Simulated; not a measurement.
# Collinear magnetic orders of NaCrO2

A self-consistent run ends on one state, which hangs on the start. Several orders of NaCrO2 are therefore started and their energies compared.

Main program and level: unnamed code; PBE with U = 3.5 eV on Cr d; plane-wave spin-polarised DFT, collinear, PAW, self-consistent single point; PAW set soft_1.

## Step 1: The starting structure

The structure is trigonal, space group R-3m (No. 166). Conventional cell: a = 2.973 Å, b = 2.973 Å, c = 15.965 Å, α = 90.00°, β = 90.00°, γ = 120.00°. Nearest to Na lie 6 O at 2.35 Å. Nearest to Cr lie 6 O at 2.01 Å. Nearest to O lie 3 Cr at 2.01 Å and 3 Na at 2.35 Å. Farther neighbours and most contacts between anions are not listed.

## Step 2: Start 1: ferro +

The first start has every moment pointing the same way.

File input.yaml:

```yaml
crystal:
  lattice:
    - [1.48625, 0.858087, 5.3218]
    - [-1.48625, 0.858087, 5.3218]
    - [0.0, -1.716174, 5.3218]
  atoms:
    - { symbol: Na, position: [0.5, 0.5, 0.5] }
    - { symbol: Cr, position: [0.0, 0.0, 0.0], spin: 3.0 }
    - { symbol: O, position: [0.26719628, 0.26719628, 0.26719628] }
    - { symbol: O, position: [0.73280372, 0.73280372, 0.73280372] }
magnetization:
  spin_polarized: true
kpoints:
  mp_grid: { grid: [10, 10, 10] }
hamiltonian:
  xc: pbe
  hubbard:
    sites: [{ species: Cr, l: d, u_eff: 3.5 }]
    projectors: ortho-atomic
  pseudopotentials: { kind: paw, paw: { folder: soft_1 } }
scf:
  occupations: { method: fermi_dirac, width: 0.05 }
checkpoint:
  write: ground.run
  compress: false
  write_wavefunctions: false
  write_every: 100000
output:
  write_density: true
  write_potential: true
  elf: true
  volumetric_format: npy
```

Command:

```console
$ dft run input.yaml --threads 4 --pin off --max-ram 8192MiB --backend cpu --events-out ev --progress --plain --runs-dir out
```

Numbers of over 12 decimals in the logs are rounded to 6 here.

Log:

```text
basis.fft_grid_basis auto: the FFT boxes are laid along the combinations [[1, -1, 0], [0, 1, 0], [0, -1, 1]] of the cell's own vectors, 2.973, 5.592 and 2.973 Å long. The dense box has 20×40×20 points. Along the cell's own vectors, as sized, it would have 40×40×40, 4.00 times as many. Of the 12 symmetry operations that the crystal satisfies within crystal.symmetry.tolerance (time reversal apart; of a slab, those that [...]
Engine: dft, x86_64-unknown-linux-gnu
Pseudopotentials: kind: paw
Pseudopotential: Na, paw, valence charge 9, recommended cutoff 420 eV (normal), soft_1/Na.paw
Pseudopotential: Cr, paw, valence charge 14, recommended cutoff 420 eV (normal), soft_1/Cr.paw
Pseudopotential: O, paw, valence charge 6, recommended cutoff 420 eV (normal), soft_1/O.paw
Functional definition: PBE
  parameter kappa = 0.804
  parameter beta = 0.066725
  exchange = pbe_x(kappa = kappa, mu = beta*pi^2/3)
  correlation = pbe_c(beta = beta)
Crystal: 4 atoms, lattice volume = 40.722 Å³
Basis set: ecut = 420 eV, 785 PW (Γ), FFT grids on a1−a2, a2, −a2+a3
Bands: 23, of which v1, the nominal top of the filled ones, is band 18 counted from 1 (17 counted from 0)
Symmetry: 12 space group operations
Space group: R-3m (ITA 166), of the structure as read, at distance tolerance 3.4e-5 Å
Magnetic group: BNS 166.97 (UNI 1327), of the structure as read, at distance tolerance 3.4e-5 Å
k-points: 116 of 1000
Non-local potential: Na, projectors of the file, l = 0: 3, l = 1: 2, l = 2: 1
Non-local potential: Cr, projectors of the file, l = 0: 3, l = 1: 2, l = 2: 3, l = 3: 1
Non-local potential: O, projectors of the file, l = 0: 2, l = 1: 2, l = 2: 1
PAW form: soft (Blöchl's): semilocal exchange-correlation on the pseudo side does not see the compensation charge
PAW one-centre angular grid: Na, 110 points (default); XC on 64 Gauss nodes
PAW one-centre angular grid: Cr, 590 points (default); XC on 64 Gauss nodes
PAW one-centre angular grid: O, 110 points (default); XC on 64 Gauss nodes
Initial density: superposition of atomic densities (chi_scale 0.1, normalization cell, long waves kept (reshape's long-wave potential 0.11 eV rms))
Starting moments: Σ|m| = 3 μB on 1 of 4 sites
Initial wavefunctions: pseudopotential atomic-orbital guess
Functional: x = pbe(κ = 0.804, μ = 0.219515), c = pbe(β = 0.066725)
SCF iter   1: F=—  HF=-5998.748404 eV  |F-HF|=—  |Δ(HF+E_count)|=         —  Δρ=5.32e-2 (↑5.32e-2 ↓4.23e-2)  dr2=2.09e0  dr2_m=2.88e-1  M=3.000 μB ∫|m|=3.361 μB  β_m=1.00  ethr=3.10e-3  ⟨swp⟩=5.3  Hψ=20462  notcnv=0
preconditioner: auto → none  [insulator: Δε(μ)=0.961 eV  Ē_g=16.734 eV  σ=0.050 eV  W_gap=1.00  n_scr=16 (ndim 8)  ℏωp=29.1 eV  f_vac=0.000  D(μ)=0.00/eV (n_scr^D=0)  ε∞_Penn≈4.0]
SCF iter   2: F=—  HF=-5999.060667 eV  |F-HF|=—  |Δ(HF+E_count)|=   3.12e-1  Δρ=2.45e-2 (↑2.45e-2 ↓2.10e-2)  dr2=3.78e-1  dr2_m=8.59e-3  M=3.000 μB ∫|m|=3.454 μB  β_m=1.00  ethr=3.10e-3  ⟨swp⟩=2.1  Hψ=11421  notcnv=0  defer=150
SCF iter   3: F=—  HF=-5999.309243 eV  |F-HF|=—  |Δ(HF+E_count)|=   2.49e-1  Δρ=1.44e-2 (↑1.44e-2 ↓1.04e-2)  dr2=1.52e-1  dr2_m=4.44e-3  M=3.000 μB ∫|m|=3.386 μB  β_m=0.30  ethr=1.08e-3  ⟨swp⟩=2.0  Hψ=10140  notcnv=0  defer=150
SCF iter   4: F=—  HF=-5999.488994 eV  |F-HF|=—  |Δ(HF+E_count)|=   1.80e-1  Δρ=7.22e-3 (↑7.22e-3 ↓6.03e-3)  dr2=2.01e-2  dr2_m=2.58e-3  M=3.000 μB ∫|m|=3.364 μB  β_m=0.30  ethr=4.34e-4  ⟨swp⟩=2.2  Hψ=9183  notcnv=0  defer=150
SCF iter   5: F=—  HF=-5999.586569 eV  |F-HF|=—  |Δ(HF+E_count)|=   9.76e-2  Δρ=4.74e-3 (↑4.74e-3 ↓3.21e-3)  dr2=3.73e-3  dr2_m=3.70e-3  M=3.000 μB ∫|m|=3.328 μB  β_m=0.30  ethr=5.75e-5  ⟨swp⟩=3.0  Hψ=11097  notcnv=0  defer=150
SCF iter   6: F=—  HF=-5999.635136 eV  |F-HF|=—  |Δ(HF+E_count)|=   4.86e-2  Δρ=3.27e-3 (↑3.27e-3 ↓2.80e-3)  dr2=2.00e-4  dr2_m=3.41e-3  M=3.000 μB ∫|m|=3.301 μB  β_m=0.30  ethr=1.07e-5  ⟨swp⟩=2.0  Hψ=10161  notcnv=0  defer=150
SCF iter   7: F=—  HF=-5999.661800 eV  |F-HF|=—  |Δ(HF+E_count)|=   2.67e-2  Δρ=3.76e-3 (↑3.76e-3 ↓2.37e-3)  dr2=8.80e-4  dr2_m=3.50e-3  M=3.000 μB ∫|m|=3.276 μB  β_m=0.30  ethr=5.72e-7  ⟨swp⟩=2.0  Hψ=9066  notcnv=0  defer=150
SCF iter   8: F=—  HF=-5999.676884 eV  |F-HF|=—  |Δ(HF+E_count)|=   1.51e-2  Δρ=3.04e-3 (↑3.04e-3 ↓2.55e-3)  dr2=1.20e-4  dr2_m=2.91e-3  M=3.000 μB ∫|m|=3.258 μB  β_m=0.30  ethr=5.72e-7  ⟨swp⟩=2.0  Hψ=9848  notcnv=0  defer=150
SCF iter   9: F=—  HF=-5999.685566 eV  |F-HF|=—  |Δ(HF+E_count)|=   8.68e-3  Δρ=2.75e-3 (↑2.75e-3 ↓2.36e-3)  dr2=7.20e-5  dr2_m=2.44e-3  M=3.000 μB ∫|m|=3.241 μB  β_m=0.30  ethr=3.42e-7  ⟨swp⟩=2.0  Hψ=8979  notcnv=0  defer=150
SCF iter  10: F=—  HF=-5999.690689 eV  |F-HF|=—  |Δ(HF+E_count)|=   5.12e-3  Δρ=2.49e-3 (↑2.49e-3 ↓2.12e-3)  dr2=6.28e-5  dr2_m=1.98e-3  M=3.000 μB ∫|m|=3.228 μB  β_m=0.30  ethr=2.06e-7  ⟨swp⟩=2.0  Hψ=9244  notcnv=0  defer=150
[...]
SCF iter  14: F=—  HF=-5999.697566 eV  |F-HF|=—  |Δ(HF+E_count)|=   7.53e-4  Δρ=1.61e-3 (↑1.61e-3 ↓1.11e-3)  dr2=1.16e-4  dr2_m=6.89e-4  M=3.000 μB ∫|m|=3.192 μB  β_m=0.30  ethr=1.73e-7  ⟨swp⟩=2.1  Hψ=7931  notcnv=0  defer=150
SCF iter  15: F=—  HF=-5999.698073 eV  |F-HF|=—  |Δ(HF+E_count)|=   5.07e-4  Δρ=1.56e-3 (↑1.56e-3 ↓8.17e-4)  dr2=2.65e-4  dr2_m=5.26e-4  M=3.000 μB ∫|m|=3.186 μB  β_m=0.30  ethr=1.73e-7  ⟨swp⟩=1.9  Hψ=7305  notcnv=0  defer=150
Mixer restart at iter 15: flushing history
spin-set hold released at iteration 15 (site moments contracting): the magnetisation degrees of freedom join the quasi-Newton model from the next iteration; the mixer history was flushed
SCF iter  16: F=—  HF=-5999.698339 eV  |F-HF|=—  |Δ(HF+E_count)|=   2.66e-4  Δρ=1.05e-3 (↑8.19e-4 ↓1.05e-3)  dr2=2.61e-5  dr2_m=3.22e-4  M=3.000 μB ∫|m|=3.183 μB  β_m=0.47  ethr=1.73e-7  ⟨swp⟩=2.0  Hψ=9243  notcnv=0  defer=150
SCF iter  17: F=—  HF=-5999.698700 eV  |F-HF|=—  |Δ(HF+E_count)|=   3.61e-4  Δρ=1.17e-3 (↑1.17e-3 ↓3.64e-4)  dr2=2.89e-4  dr2_m=2.18e-4  M=3.000 μB ∫|m|=3.175 μB  β_m=0.38  ethr=7.46e-8  ⟨swp⟩=2.1  Hψ=9326  notcnv=0  defer=150
SCF iter  18: F=—  HF=-5999.698871 eV  |F-HF|=—  |Δ(HF+E_count)|=   1.71e-4  Δρ=3.60e-4 (↑2.83e-4 ↓3.60e-4)  dr2=2.57e-6  dr2_m=3.84e-5  M=3.000 μB ∫|m|=3.167 μB  β_m=0.70  ethr=7.46e-8  ⟨swp⟩=2.0  Hψ=9268  notcnv=0  defer=150
SCF iter  19: F=—  HF=-5999.698914 eV  |F-HF|=—  |Δ(HF+E_count)|=   4.23e-5  Δρ=5.68e-5 (↑5.68e-5 ↓2.32e-5)  dr2=2.57e-6  dr2_m=1.25e-7  M=3.000 μB ∫|m|=3.160 μB  β_m=0.60  ethr=7.35e-9  ⟨swp⟩=2.5  Hψ=9705  notcnv=0  defer=150
iter 20 did not close the SCF: its close was put off for a magnetic moment that had not settled (scf_convergence_deferred on its scf_iter line)
SCF iter  20: F=-5999.698913 eV  HF=-5999.698913 eV  |F-HF|=4.18e-8  |Δ(HF+E_count)|=   5.70e-7  Δρ=1.45e-5 (↑4.26e-6 ↓1.45e-5)  dr2=7.16e-8  dr2_m=2.52e-8  M=3.000 μB ∫|m|=3.160 μB  β_m=0.56  ethr=2.86e-10  ⟨swp⟩=4.5  Hψ=16914  notcnv=0
SCF iter  21: F=-5999.698913 eV  HF=-5999.698913 eV  |F-HF|=3.44e-9  |Δ(HF+E_count)|=   3.44e-9  Δρ=4.11e-6 (↑3.96e-6 ↓4.11e-6)  dr2=7.78e-10  dr2_m=5.85e-9  M=3.000 μB ∫|m|=3.160 μB  ethr=2.04e-10  ⟨swp⟩=1.0  Hψ=13409  notcnv=0
SCF 1 converged in 21 iterations: F = -5999.698913 eV  dr2 = 7.78e-10
  greatest PAW one-centre occupation: 1.000 electrons in one spin orbital (limit 2), on the Cr atom at site 1 (counted from 0), in its partial waves of l = 0
SCF converged after 21 iterations
Magnetization: 3.0000 μB (19.0000 up, 16.0000 down)
Absolute magnetization: 3.1622 μB (∫|ρ↑−ρ↓|, with the PAW one-centre terms)
Spin contamination: 0.0298 ħ² per cell (⟨S²⟩ above its minimum at these occupations)
Per-site moments (μB) at R_I (Å): [(1.832395885585699e-5, 0.969266), (2.497584, 0.831184), (-0.022217, 0.831184), (-0.022217, 0.831184)]
Free energy (F): -5999.698913 eV
Harris-Foulkes:  -5999.698913 eV  (|F-HF|=3.44e-9)
Internal energy: -5999.698913 eV  (E = F + TS)
E sigma→0 (E₀):  -5999.698913 eV
Fermi energy:    10.935845 eV
--- Per-component energies (eV) ---
  E_band       = -408.383657
  E_kinetic    = 752.034378
  E_local      = -3395.539022  (includes V_loc(G=0)·N_el)
  E_nonlocal   = 430.034264
  E_hartree    = 1321.877656
  E_xc         = -296.669724
  E_vxc        = -378.493664  (∫ρ·V_xc dr)
  E_hubbard    = 1.874412  (on-site DFT+U / exact-exchange correction)
  E_vhub       = -3.941520  (the Hubbard potential's part of the band-sum identity)
  E_paw        = -1839.046242  (= ΣΔE_a)
  E_vpaw       = -456.235518  (= ΣTr[D̂ρ^β])
  E_aug_tail   = 0.002360  (compensation charges beyond the density's cutoff)
  E_ewald      = -2974.266996
  E_smearing   = -0.000000  (= −TS)
  E_closure    = 0.000000  (closes the sum)
  Σ components = -5999.698913   (vs F -5999.698913, Δ=0.00e0)
--- Band table (eV; the first three rows and the last of 232) ---
  k-point 0 ↑: bands = [... 14 lower, 7.6760, 7.9868, 8.3629, 8.3629, 9.0236, 13.3400, 13.3400, 13.8149, ... 1 higher]
  k-point 1 ↑: bands = [... 14 lower, 7.3142, 8.1007, 8.2969, 8.6270, 9.1213, 13.0720, 13.3125, 14.3040, ... 1 higher]
  k-point 2 ↑: bands = [... 14 lower, 6.7888, 8.0654, 8.3632, 8.8586, 9.2068, 12.6469, 13.2740, 15.4362, ... 1 higher]
  k-point 115 ↓: bands = [... 14 lower, 8.2553, 8.2553, 13.6435, 13.6435, 14.1558, 15.0344, 15.0344, 15.8664, ... 1 higher]
Occupation matrices written to <dir>
```

Elapsed: 4.3 s, on 4 threads of Intel Xeon 6975P-C (Granite Rapids), shared host; peak memory 0.54 GiB.

Site moment by atom:

```csv
atom,site moment (μB)
Na1,0.00
Cr2,2.50
O3,-0.02
O4,-0.02
```

The run ends ferromagnetic, with moments up to 2.50 μB.

Spin density in the ac plane of the conventional cell at fractional y = 0.333, with atoms of Na and Cr and O within 0.2 Å of it.

Ten even steps from '_' (-0.1 e/Å³) to '@' (3.1 e/Å³), each cell a mean:
```
____________________________
____________________________
____________________________
____________________________
____________________________
____________________________
____________________________
____________________________
____________________________
____________________________
____________________________
____________________________
____________________________
____________________________
________________......______
____________..--##@@%%==::..
____________..::++##**--..__
____________________________
____________________________
____________________________
____________________________
____________________________
____________________________
____________________________
```
Columns run along a (3.0 Å), rows up along c (16.0 Å), edges of the conventional cell, whose origin can differ from the input's. Atoms in or near the plane, at fractional coordinates: Na at (0.67, 0.83), Cr at (0.67, 0.33), O at (0.67, 0.60), O at (0.67, 0.07).

Valence density in the ac plane of the conventional cell at fractional y = 0.333, with atoms of Na and Cr and O within 0.2 Å of it. It is the smooth field of the valence electrons, not physical close to the nuclei.

Ten steps, logarithmic in the rise over the least value, from '_' (0 e/Å³) to '@' (15 e/Å³), each cell a mean:
```
::------::::......__........
::------::::..__________....
................::::::......
__________..--##@@@@@@%%++::
__________..::**%%%%%%##==..
..::::::......__......____..
::------::::..__________....
::------::::..............::
::::::::::::--==++++++==--::
::......::--==**##%%%%##++--
..______....::====++++==--::
__........__________________
__......____________________
..::::::......____________..
::::----::::::--======--::::
::::::::::--++##@@@@@@%%**==
::::::::::::==##%%@@%%##++--
::::----::::..::::::::::..::
............________________
__........__________________
__......______............__
..______..::--++******++==::
::......::--==**##%%%%##++--
::::----::::::--======----::
```
Columns run along a (3.0 Å), rows up along c (16.0 Å), edges of the conventional cell, whose origin can differ from the input's. Atoms in or near the plane, at fractional coordinates: Na at (0.67, 0.83), Cr at (0.67, 0.33), O at (0.67, 0.60), O at (0.67, 0.07).

ELF in the ac plane of the conventional cell at fractional y = 0.333, with atoms of Na and Cr and O within 0.2 Å of it. It is the smooth field of the valence electrons, not physical close to the nuclei.

Ten even steps from '_' (0.02) to '@' (0.79), each cell a mean:
```
::::::::::......________....
++######**==::..________..--
--==++++--::......::....__..
__________..==**++++++**++::
__......____--++++++++++==..
==**##**++--..__________..::
++******++==::__________..--
..::::::..........::::......
::..::::::--++##%%%%%%%%**==
==::__..--##@@@@%%**##@@@@%%
::______..==##@@@@@@@@@@%%++
__......______..------::..__
____________________________
==++++++==--::..________..::
++**####++==::::------::..::
..::::::..::==**%%@@@@##++::
::------::::--++##%%%%**==::
++######**==::..::::::..::--
::--------::..__________..::
____....____________________
____..______..--++**++==::..
--..____::++%%@@@@@@@@@@@@##
==::....--**@@@@%%**##@@@@%%
..::::::..::--++######**==::
```
Columns run along a (3.0 Å), rows up along c (16.0 Å), edges of the conventional cell, whose origin can differ from the input's. Atoms in or near the plane, at fractional coordinates: Na at (0.67, 0.83), Cr at (0.67, 0.33), O at (0.67, 0.60), O at (0.67, 0.07).

[end of part 1 of 2]

[Logs and program files are shortened in this print: banners, set-up blocks, solver, clock and traceback lines can be left out without a mark of their own.]

[Logs are printed without paths, hosts, clocks, repeated set-up lines and the standing remarks that a program may print on its own settings, such as how far it seeks lower states.]

[Hosts, paths, dates, database ids (printed as entryN), source tags and the programs' standing remarks are cut or masked in the printed files.]

[Where a cell is said to come from a database of computed structures, the database is the Materials Project.]
